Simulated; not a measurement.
**Ru_Al (0) in a 80-atom cell of Al2O3 (R-3c)**

One charge state (0) of a substitutional impurity in Al2O3 (R-3c), run in a cell of 80 host atoms with 1 Al taken out and 1 Ru put in.

Method: plane-wave PAW DFT, PBEsol; relaxation and single points of a defect supercell.

## 1. The starting structure

The cell holds 80 atoms: 31 Al, 1 Ru and 48 O. Its edges and angles: a = 10.278 Å, b = 10.278 Å, c = 10.278 Å, α = 55.3°, β = 55.3°, γ = 55.3°. It derives from Al2O3 (space group R-3c). Nearest the centre at fractional (0.426, 0.426, 0.426): Ru2 at 0.00 Å, O49 at 1.86 Å, O20 at 1.86 Å, O26 at 1.86 Å, O47 at 1.97 Å, O25 at 1.97 Å, O18 at 1.97 Å, Al1 at 2.66 Å.

Known beforehand: the electronic dielectric constant, (3.29, 3.29, 3.26), and the static one, (9.66, 9.66, 11.75), from a response run on this crystal (DFPT, PBEsol) at that run's own cell.

The cell's shortest repeat is 9.5 Å.

The run is spin-polarised, with the moment locked to 1 μB.

## 2. Relaxing the atoms, PBEsol

Random displacements of about 0.05 Å break the site symmetry at the start, so that the relaxation can reach a distorted minimum if there is one. Forces are taken at one point at (¼, ¼, ¼). The electron count is odd, so at least one spin is unpaired; this run locks the moment at 1 μB.

Contents of q0_M1.relax/input.yaml:

```yaml
crystal:
  lattice:
    - [4.77330533, 2.75586912, 8.67524507]
    - [-4.77330533, 2.75586912, 8.67524507]
    - [0.0, -5.51173823, 8.67524507]
  atoms:
    - { symbol: Al, position: [0.3239766, 0.3239766, 0.3239766] }
    - { symbol: Ru, position: [0.4260234, 0.4260234, 0.4260234], spin: 1.0 }
    - { symbol: Al, position: [0.0739766, 0.0739766, 0.0739766] }
    - { symbol: Al, position: [0.1760234, 0.1760234, 0.1760234] }
    - { symbol: O, position: [0.22208415, 0.02791585, 0.375] }
    - { symbol: O, position: [0.47208415, 0.125, 0.27791585] }
    - { symbol: O, position: [0.02791585, 0.375, 0.22208415] }
    - { symbol: O, position: [0.375, 0.22208415, 0.02791585] }
    - { symbol: O, position: [0.125, 0.27791585, 0.47208415] }
    - { symbol: O, position: [0.27791585, 0.47208415, 0.125] }
    - { symbol: Al, position: [0.3239766, 0.3239766, 0.8239766] }
    - { symbol: Al, position: [0.4260234, 0.4260234, 0.9260234] }
    - { symbol: Al, position: [0.0739766, 0.0739766, 0.5739766] }
    - { symbol: Al, position: [0.1760234, 0.1760234, 0.6760234] }
    - { symbol: O, position: [0.22208415, 0.02791585, 0.875] }
    - { symbol: O, position: [0.47208415, 0.125, 0.77791585] }
    - { symbol: O, position: [0.02791585, 0.375, 0.72208415] }
    - { symbol: O, position: [0.375, 0.22208415, 0.52791585] }
    - { symbol: O, position: [0.125, 0.27791585, 0.97208415] }
    - { symbol: O, position: [0.27791585, 0.47208415, 0.625] }
    - { symbol: Al, position: [0.3239766, 0.8239766, 0.3239766] }
    - { symbol: Al, position: [0.4260234, 0.9260234, 0.4260234] }
    - { symbol: Al, position: [0.0739766, 0.5739766, 0.0739766] }
    - { symbol: Al, position: [0.1760234, 0.6760234, 0.1760234] }
    - { symbol: O, position: [0.22208415, 0.52791585, 0.375] }
    - { symbol: O, position: [0.47208415, 0.625, 0.27791585] }
    - { symbol: O, position: [0.02791585, 0.875, 0.22208415] }
    - { symbol: O, position: [0.375, 0.72208415, 0.02791585] }
    - { symbol: O, position: [0.125, 0.77791585, 0.47208415] }
    - { symbol: O, position: [0.27791585, 0.97208415, 0.125] }
    - { symbol: Al, position: [0.3239766, 0.8239766, 0.8239766] }
    - { symbol: Al, position: [0.4260234, 0.9260234, 0.9260234] }
    - { symbol: Al, position: [0.0739766, 0.5739766, 0.5739766] }
    - { symbol: Al, position: [0.1760234, 0.6760234, 0.6760234] }
    - { symbol: O, position: [0.22208415, 0.52791585, 0.875] }
    - { symbol: O, position: [0.47208415, 0.625, 0.77791585] }
    - { symbol: O, position: [0.02791585, 0.875, 0.72208415] }
    - { symbol: O, position: [0.375, 0.72208415, 0.52791585] }
    - { symbol: O, position: [0.125, 0.77791585, 0.97208415] }
    - { symbol: O, position: [0.27791585, 0.97208415, 0.625] }
    - { symbol: Al, position: [0.8239766, 0.3239766, 0.3239766] }
    - { symbol: Al, position: [0.9260234, 0.4260234, 0.4260234] }
    - { symbol: Al, position: [0.5739766, 0.0739766, 0.0739766] }
    - { symbol: Al, position: [0.6760234, 0.1760234, 0.1760234] }
    - { symbol: O, position: [0.72208415, 0.02791585, 0.375] }
    - { symbol: O, position: [0.97208415, 0.125, 0.27791585] }
    - { symbol: O, position: [0.52791585, 0.375, 0.22208415] }
    - { symbol: O, position: [0.875, 0.22208415, 0.02791585] }
    - { symbol: O, position: [0.625, 0.27791585, 0.47208415] }
    - { symbol: O, position: [0.77791585, 0.47208415, 0.125] }
    - { symbol: Al, position: [0.8239766, 0.3239766, 0.8239766] }
    - { symbol: Al, position: [0.9260234, 0.4260234, 0.9260234] }
    - { symbol: Al, position: [0.5739766, 0.0739766, 0.5739766] }
    - { symbol: Al, position: [0.6760234, 0.1760234, 0.6760234] }
    - { symbol: O, position: [0.72208415, 0.02791585, 0.875] }
    - { symbol: O, position: [0.97208415, 0.125, 0.77791585] }
    - { symbol: O, position: [0.52791585, 0.375, 0.72208415] }
    - { symbol: O, position: [0.875, 0.22208415, 0.52791585] }
    - { symbol: O, position: [0.625, 0.27791585, 0.97208415] }
    - { symbol: O, position: [0.77791585, 0.47208415, 0.625] }
    - { symbol: Al, position: [0.8239766, 0.8239766, 0.3239766] }
    - { symbol: Al, position: [0.9260234, 0.9260234, 0.4260234] }
    - { symbol: Al, position: [0.5739766, 0.5739766, 0.0739766] }
    - { symbol: Al, position: [0.6760234, 0.6760234, 0.1760234] }
    - { symbol: O, position: [0.72208415, 0.52791585, 0.375] }
    - { symbol: O, position: [0.97208415, 0.625, 0.27791585] }
    - { symbol: O, position: [0.52791585, 0.875, 0.22208415] }
    - { symbol: O, position: [0.875, 0.72208415, 0.02791585] }
    - { symbol: O, position: [0.625, 0.77791585, 0.47208415] }
    - { symbol: O, position: [0.77791585, 0.97208415, 0.125] }
    - { symbol: Al, position: [0.8239766, 0.8239766, 0.8239766] }
    - { symbol: Al, position: [0.9260234, 0.9260234, 0.9260234] }
    - { symbol: Al, position: [0.5739766, 0.5739766, 0.5739766] }
    - { symbol: Al, position: [0.6760234, 0.6760234, 0.6760234] }
    - { symbol: O, position: [0.72208415, 0.52791585, 0.875] }
    - { symbol: O, position: [0.97208415, 0.625, 0.77791585] }
    - { symbol: O, position: [0.52791585, 0.875, 0.72208415] }
    - { symbol: O, position: [0.875, 0.72208415, 0.52791585] }
    - { symbol: O, position: [0.625, 0.77791585, 0.97208415] }
    - { symbol: O, position: [0.77791585, 0.97208415, 0.625] }
  host:
    repeats: [2, 2, 2]
    atoms:
      - { symbol: Al, position: [0.6479532, 0.6479532, 0.6479532] }
      - { symbol: Al, position: [0.8520468, 0.8520468, 0.8520468] }
      # ... 8 more atoms of the perfect host
basis:
  ecutwfc: 420
  xc_grid: 2
hamiltonian:
  xc: pbesol
  pseudopotentials: { kind: paw, paw: { folder: soft_1 }, xc_functional: pbe }
kpoints:
  mp_grid: { grid: [1, 1, 1], shift: [0.25, 0.25, 0.25] }
magnetization:
  spin_polarized: true
  initial_magnetization: 1
  spin_locking: { lock_magnetization: hard }
scf:
  occupations: { method: fixed }
  max_iter: 60
output:
  forces: true
  charged_corrections:
    epsilon: [3.29, 3.29, 3.26]
    static_epsilon: [9.66, 9.66, 11.75]
    defect_position: [0.426023, 0.426023, 0.426023]
relax:
  f_tol: 0.02
  max_steps: 80
  random_displacement: { amplitude: 0.05, seed: 9177 }
checkpoint:
  write: "../q0_M1.relax.run"
  compress: false
  write_wavefunctions: true
  write_every: 100000
```

The run is started by

```
$ dft run input.yaml --threads 4 --pin off --max-ram 15073MiB --backend cpu --events-out ev --progress --plain --runs-dir out
```

Numbers of over 12 decimals in the logs are rounded to 6 here.

Output:

```text
[... repeated set-up lines and file paths are left out, and long positions are rounded to six places ...]
Engine: dft, aarch64-unknown-linux-gnu
Pseudopotentials: kind: paw
Pseudopotential: Al, paw, valence charge 3, recommended cutoff 420 eV (normal), soft_1/Al.paw
Pseudopotential: Ru, paw, valence charge 16, recommended cutoff 420 eV (normal), soft_1/Ru.paw
Pseudopotential: O, paw, valence charge 6, recommended cutoff 420 eV (normal), soft_1/O.paw
Functional definition: PBEsol
  exchange = pbesol_x
  correlation = pbesol_c
Crystal: 80 atoms, lattice volume = 684.717 Å³
Basis set: ecut = 420 eV, 13355 PW (Γ), exchange–correlation on 144×144×144 points (8 copies of the dense FFT grid, shifted against one another)
Bands: 279, of which v1, the nominal top of the filled ones, is band 199 counted from 1 (198 counted from 0)
Symmetry: 1 space group operations
k-points: 1
Non-local potential: Al, projectors of the file, l = 0: 2, l = 1: 2, l = 2: 1
Non-local potential: Ru, projectors of the file, l = 0: 3, l = 1: 2, l = 2: 2, l = 3: 1
Non-local potential: O, projectors of the file, l = 0: 2, l = 1: 2, l = 2: 1
PAW form: soft (Blöchl's): semilocal exchange-correlation on the pseudo side does not see the compensation charge
PAW frozen core: Al, regenerated for the run's functional, and the local potential with it (the file was generated under x = pbe(κ = 0.804, μ = 0.219515), c = pbe(β = 0.066725))
PAW frozen core: Ru, regenerated for the run's functional, and the local potential with it (the file was generated under x = pbe(κ = 0.804, μ = 0.219515), c = pbe(β = 0.066725))
PAW frozen core: O, regenerated for the run's functional, and the local potential with it (the file was generated under x = pbe(κ = 0.804, μ = 0.219515), c = pbe(β = 0.066725))
PAW one-centre angular grid: Al, 110 points (default); XC on 64 Gauss nodes
PAW one-centre angular grid: Ru, 590 points (default); XC on 64 Gauss nodes
PAW one-centre angular grid: O, 110 points (default); XC on 64 Gauss nodes
Initial density: superposition of atomic densities (chi_scale 0.1, normalization cell, long waves kept (reshape's long-wave potential 0.28 eV rms))
Starting moments: Σ|m| = 1 μB on 1 of 80 sites
Initial wavefunctions: pseudopotential atomic-orbital guess
Functional: x = pbesol(κ = 0.804, μ = 0.123457), c = pbesol(β = 0.046)
SCF iter   1: F=—  HF=-49138.322311 eV  |F-HF|=—  |Δ(HF+E_count)|=         —  Δρ=5.92e-2 (↑5.86e-2 ↓5.92e-2)  dr2=8.97e1  dr2_m=2.85e-1  M=1.000 μB ∫|m|=1.044 μB  β_m=0.30  ethr=3.10e-3  ⟨swp⟩=5.0  Hψ=1686  notcnv=0  defer=155
preconditioner: auto → Resta (q_TF=auto, 2.491 Å⁻¹)  ε∞=3.4  [insulator: Δε(μ)=0.131 eV  Ē_g=18.051 eV  n_scr=174 (ndim 8)  ℏωp=28.0 eV  f_vac=0.000  ε∞_Penn≈3.4]
spin=Collinear: Resta preconditioning applied to the charge; magnetization (m = ρ↑ − ρ↓) channel mixes plain (no charge-response kernel on spin).
SCF iter   2: F=—  HF=-49119.358185 eV  |F-HF|=—  |Δ(HF+E_count)|=    1.90e1  Δρ=3.02e-2 (↑2.96e-2 ↓3.02e-2)  dr2=2.37e1  dr2_m=1.52e-1  M=1.000 μB ∫|m|=1.044 μB  β_m=0.44  ethr=3.10e-3  ⟨swp⟩=2.0  Hψ=928  notcnv=0  defer=154
SCF iter   3: F=—  HF=-49113.099550 eV  |F-HF|=—  |Δ(HF+E_count)|=    6.26e0  Δρ=1.24e-2 (↑1.23e-2 ↓1.24e-2)  dr2=2.03e0  dr2_m=2.53e-2  M=1.000 μB ∫|m|=1.048 μB  β_m=0.68  ethr=3.10e-3  ⟨swp⟩=2.0  Hψ=867  notcnv=0  defer=154
SCF iter   4: F=—  HF=-49112.758389 eV  |F-HF|=—  |Δ(HF+E_count)|=   3.41e-1  Δρ=2.54e-3 (↑1.84e-3 ↓2.54e-3)  dr2=9.90e-2  dr2_m=4.50e-3  M=1.000 μB ∫|m|=1.053 μB  β_m=0.61  ethr=5.10e-4  ⟨swp⟩=2.0  Hψ=975  notcnv=0  defer=155
SCF iter   5: F=—  HF=-49112.747505 eV  |F-HF|=—  |Δ(HF+E_count)|=   1.09e-2  Δρ=6.29e-4 (↑5.78e-4 ↓6.29e-4)  dr2=5.99e-3  dr2_m=1.05e-4  M=1.000 μB ∫|m|=1.054 μB  β_m=0.70  ethr=2.49e-5  ⟨swp⟩=3.0  Hψ=809  notcnv=0  defer=157
SCF iter   6: F=—  HF=-49112.751186 eV  |F-HF|=—  |Δ(HF+E_count)|=   3.68e-3  Δρ=4.42e-4 (↑2.77e-4 ↓4.42e-4)  dr2=1.84e-3  dr2_m=1.88e-4  M=1.000 μB ∫|m|=1.054 μB  β_m=0.71  ethr=1.51e-6  ⟨swp⟩=2.0  Hψ=857  notcnv=0  defer=157
SCF iter   7: F=—  HF=-49112.751577 eV  |F-HF|=—  |Δ(HF+E_count)|=   3.91e-4  Δρ=1.11e-4 (↑8.26e-5 ↓1.11e-4)  dr2=1.71e-4  dr2_m=1.02e-5  M=1.000 μB ∫|m|=1.054 μB  β_m=0.74  ethr=4.62e-7  ⟨swp⟩=2.0  Hψ=797  notcnv=0  defer=157
SCF iter   8: F=—  HF=-49112.751624 eV  |F-HF|=—  |Δ(HF+E_count)|=   4.67e-5  Δρ=4.48e-5 (↑2.62e-5 ↓4.48e-5)  dr2=1.89e-5  dr2_m=2.47e-6  M=1.000 μB ∫|m|=1.054 μB  β_m=0.86  ethr=4.31e-8  ⟨swp⟩=2.0  Hψ=802  notcnv=0  defer=157
SCF iter   9: F=—  HF=-49112.751629 eV  |F-HF|=—  |Δ(HF+E_count)|=   5.62e-6  Δρ=3.01e-5 (↑2.19e-5 ↓3.01e-5)  dr2=1.08e-5  dr2_m=6.63e-7  M=1.000 μB ∫|m|=1.054 μB  β_m=0.71  ethr=2.52e-9  ⟨swp⟩=3.5  Hψ=1363  notcnv=0
SCF iter  10: F=-49112.751627 eV  HF=-49112.751627 eV  |F-HF|=1.92e-9  |Δ(HF+E_count)|=   2.20e-6  Δρ=4.46e-6 (↑2.83e-6 ↓4.46e-6)  dr2=1.29e-7  dr2_m=2.63e-8  M=1.000 μB ∫|m|=1.054 μB  ethr=2.52e-9  ⟨swp⟩=3.0  Hψ=1359  notcnv=0
SCF 1 converged in 10 iterations: F = -49112.751627 eV  dr2 = 1.29e-7
  greatest PAW one-centre occupation: 1.000 electrons in one spin orbital (limit 2), on the Ru atom at site 1 (counted from 0), in its partial waves of l = 0
relax step   1: F+E_penalty+E_count = -49112.75162704 eV  Δ(F+E_penalty+E_count) = +0.000e0 eV  max|allowed force component| = 3.566e0 eV/Å  Δτ_max = 0.0000 Å  (10 SCF iters, dr2 threshold 1.00e-5 eV, accepted)
[... the SCF cycles and remarks between the steps are left out from here to the last step ...]
relax step   2: F+E_penalty+E_count = -49114.86434701 eV  Δ(F+E_penalty+E_count) = -2.113e0 eV  max|allowed force component| = 1.226e0 eV/Å  Δτ_max = 0.0994 Å  (7 SCF iters, dr2 threshold 1.00e-4 eV, accepted)
relax step   3: F+E_penalty+E_count = -49115.75159613 eV  Δ(F+E_penalty+E_count) = -8.872e-1 eV  max|allowed force component| = 3.421e-1 eV/Å  Δτ_max = 0.0719 Å  (7 SCF iters, dr2 threshold 9.39e-5 eV, accepted)
relax step   4: F+E_penalty+E_count = -49115.75956859 eV  Δ(F+E_penalty+E_count) = -7.972e-3 eV  max|allowed force component| = 5.368e-2 eV/Å  Δτ_max = 0.0082 Å  (6 SCF iters, dr2 threshold 9.12e-6 eV, accepted)
SCF iter   1: F=—  HF=-49115.759271 eV  |F-HF|=—  |Δ(HF+E_count)|=         —  Δρ=8.44e-5 (↑5.95e-5 ↓8.44e-5)  dr2=6.87e-5  dr2_m=8.22e-6  M=1.000 μB ∫|m|=1.067 μB  β_m=0.30  ethr=1.91e-7  ⟨swp⟩=4.0  Hψ=1085  notcnv=0  defer=157
SCF iter   2: F=—  HF=-49115.759751 eV  |F-HF|=—  |Δ(HF+E_count)|=   4.80e-4  Δρ=5.97e-5 (↑4.09e-5 ↓5.97e-5)  dr2=3.31e-5  dr2_m=4.52e-6  M=1.000 μB ∫|m|=1.067 μB  β_m=0.63  ethr=1.73e-8  ⟨swp⟩=1.0  Hψ=574  notcnv=0  defer=153
SCF iter   3: F=—  HF=-49115.759744 eV  |F-HF|=—  |Δ(HF+E_count)|=   6.82e-6  Δρ=1.86e-5 (↑9.16e-6 ↓1.86e-5)  dr2=2.09e-6  dr2_m=5.31e-7  M=1.000 μB ∫|m|=1.067 μB  β_m=0.63  ethr=8.35e-9  ⟨swp⟩=2.0  Hψ=802  notcnv=0  defer=153
SCF iter   4: F=—  HF=-49115.759744 eV  |F-HF|=—  |Δ(HF+E_count)|=   1.43e-7  Δρ=8.58e-6 (↑3.40e-6 ↓8.58e-6)  dr2=2.95e-7  dr2_m=1.34e-7  M=1.000 μB ∫|m|=1.067 μB  β_m=0.81  ethr=5.26e-10  ⟨swp⟩=2.0  Hψ=801  notcnv=0  defer=153
SCF iter   5: F=—  HF=-49115.759744 eV  |F-HF|=—  |Δ(HF+E_count)|=   5.75e-8  Δρ=2.93e-6 (↑2.28e-6 ↓2.93e-6)  dr2=1.32e-7  dr2_m=6.20e-9  M=1.000 μB ∫|m|=1.067 μB  β_m=0.78  ethr=2.52e-11  ⟨swp⟩=4.0  Hψ=1588  notcnv=0
SCF iter   6: F=-49115.759744 eV  HF=-49115.759744 eV  |F-HF|=1.66e-8  |Δ(HF+E_count)|=   2.15e-8  Δρ=1.06e-6 (↑9.69e-7 ↓1.06e-6)  dr2=2.11e-8  dr2_m=4.18e-10  M=1.000 μB ∫|m|=1.067 μB  ethr=2.52e-11  ⟨swp⟩=4.0  Hψ=1365  notcnv=0
SCF 5 converged in 6 iterations: F = -49115.759744 eV  dr2 = 2.11e-8
relax step   5: F+E_penalty+E_count = -49115.75974381 eV  Δ(F+E_penalty+E_count) = -1.752e-4 eV  max|allowed force component| = 5.872e-3 eV/Å  Δτ_max = 0.0012 Å  (6 SCF iters, accepted)
NSCF: frozen V_eff on 1 k-points
the band table was solved once a step of the walk had ended and its energy, with any forces and stress, was formed, with the checks that follow a solve (2878 applications of the Hamiltonian). They found nothing against the state; [...]
SCF converged after 6 iterations
Stability checked in part: among states of this total moment the steps that led to this state did not find it unstable. No probe was made; neither looks for a lower state of another moment (fixed_total_moment; see scf.lower_state_search)
Magnetization: 1.0000 μB (199.0000 up, 198.0000 down)
Absolute magnetization: 1.0708 μB (∫|ρ↑−ρ↓|, with the PAW one-centre terms)
Spin contamination: 0.0017 ħ² per cell (⟨S²⟩ above its minimum at these occupations)
Per-site moments (μB) at R_I (Å): [(0.000304929, 0.760812), (0.581243, 0.826188), (9.056734602334515e-5, 0.767312), [... 77 left out ...]
Free energy (F): -49115.759744 eV
Harris-Foulkes:  -49115.759744 eV  (|F-HF|=1.66e-8)
Internal energy: -49115.759744 eV  (E = F + TS)
E sigma→0 (E₀):  -49115.759744 eV
Fermi energy:    10.344775 (↑ 10.055011, ↓ 10.344775) eV
--- Per-component energies (eV) ---
  E_band       = 277.804894
  E_kinetic    = 9532.582150
  E_local      = -18262.357159  (includes V_loc(G=0)·N_el)
  E_nonlocal   = 3238.032463
  E_hartree    = 6939.369148
  E_xc         = -4809.980140
  E_vxc        = -5597.242606  (∫ρ·V_xc dr)
  E_paw        = -25164.719974  (= ΣΔE_a)
  E_vpaw       = -2511.985138  (= ΣTr[D̂ρ^β])
  E_aug_tail   = 0.038906  (compensation charges beyond the density's cutoff)
  E_ewald      = -20591.265564
  E_core_change = 2.540427  (= ΣΔE_core)
  E_smearing   = -0.000000  (= −TS)
  E_closure    = 0.000000  (closes the sum)
  Σ components = -49115.759744   (vs F -49115.759744, Δ=0.00e0)
--- Forces (eV/Å), atoms counted from 1 ---
  atom   1  Al    -0.00101778    -0.00052671    -0.00118738
  atom   2  Ru     0.00293454    -0.00023227    -0.00219055
  [... 15 atoms left out ...]
  atom  18  O     -0.00174745    -0.00014504     0.00013195
  [... 1 atom left out ...]
  atom  20  O     -0.00169037     0.00260088     0.00082072
  [... 4 atoms left out ...]
  atom  25  O      0.00163663     0.00110273     0.00036430
  atom  26  O     -0.00097072     0.00065967     0.00180846
  [... 20 atoms left out ...]
  atom  47  O     -0.00224168    -0.00137929     0.00145078
  [... 1 atom left out ...]
  atom  49  O      0.00007460     0.00030067     0.00036832
  [... 3 atoms left out ...]
  atom  53  Al     0.00178400    -0.00062270    -0.00185143
  [... 9 atoms left out ...]
  atom  63  Al    -0.00083092    -0.00120964    -0.00119996
  [... 17 atoms left out ...]
  max |Σ_I F_I| component: 4.25e-5 eV/Å
--- Band table (eV) ---
  k-point 0 ↑: bands = ["-62.6643", "-33.3254", "-32.5148", "-32.5110", [... 271 left out ...] "20.8090", "20.8153", "20.9590", "20.9658"]
  k-point 0 ↓: bands = ["-62.0881", "-32.3485", "-32.1003", "-32.0988", [... 271 left out ...] "20.8147", "20.8267", "20.9628", "20.9704"]
--- Relaxed structure (5 steps of the walk, 5 accepted, 0 SCFs on fresh bases) ---
  F+E_penalty+E_count = -49115.75974381 eV   max|allowed force component| = 5.872e-3 eV/Å
  atoms:
    - { symbol: Al, position: [0.322611, 0.321016, 0.322031] }
    - { symbol: Ru, position: [0.424922, 0.423377, 0.424388] }
    [... 15 atoms left out ...]
    - { symbol: O, position: [0.375647, 0.211106, 0.530815] }
    [... 1 atom left out ...]
    - { symbol: O, position: [0.268245, 0.472819, 0.638723] }
    [... 4 atoms left out ...]
    - { symbol: O, position: [0.212660, 0.529805, 0.375092] }
    - { symbol: O, position: [0.474415, 0.637656, 0.267705] }
    [... 20 atoms left out ...]
    - { symbol: O, position: [0.531396, 0.374047, 0.212115] }
    [... 1 atom left out ...]
    - { symbol: O, position: [0.639240, 0.266672, 0.473882] }
    [... 3 atoms left out ...]
    - { symbol: Al, position: [0.576856, 0.071453, 0.575134] }
    [... 9 atoms left out ...]
    - { symbol: Al, position: [0.575719, 0.575267, 0.072446] }
    [... 17 atoms left out ...]
```

Elapsed: 81 s, on 4 threads of Arm Neoverse V2, shared host; peak memory 2.4 GiB; 5.3 min of CPU time.

Step by step:

```tsv
step	energy less that of the first step (eV)	largest force component (eV/Å)
1	0.0000	3.5659
2	-2.1127	1.2256
3	-3.0000	0.3421
4	-3.0079	0.0537
5	-3.0081	0.0059
```

The atoms that moved most (Å, from the sites as typed, ahead of the random displacement, the mean shift of all atoms taken out):

```tsv
atom	dx	dy	dz	length
O20	-0.057	-0.099	0.042	0.122
O49	0.114	0.000	0.042	0.121
O26	-0.057	0.099	0.042	0.121
O25	-0.062	-0.020	-0.064	0.091
O47	0.014	0.063	-0.064	0.091
O18	0.048	-0.043	-0.064	0.091
Al1	0.000	0.000	-0.054	0.054
Ru2	0.000	0.000	-0.047	0.047
```

The largest force component ends at 0.0059 eV/Å, within the tolerance of 0.02 eV/Å. The energy fell by 3.01 eV, counted from the randomly displaced start.

Neighbours of Ru2 at the end:

```tsv
atom	distance (Å)
O26	2.003
O20	2.003
O49	2.003
O18	2.031
O25	2.031
O47	2.031
Al1	2.664
Al33	2.806
Al53	2.807
Al63	2.807
```

(Part 1 of 2 ends here.)

[Logs are printed without paths, hosts, clocks, repeated set-up lines and the standing remarks that a program may print on its own settings, such as how far it seeks lower states.]

[Hosts, paths, dates, database ids (printed as entryN), source tags and the programs' standing remarks are cut or masked in the printed files.]

[A defect's name tells the site on which it was built; relaxed atoms can leave that site.]

[For some hosts the program warned that the k-mesh of the response run may be too coarse for force constants and the static dielectric constant; such warnings are not shown here.]
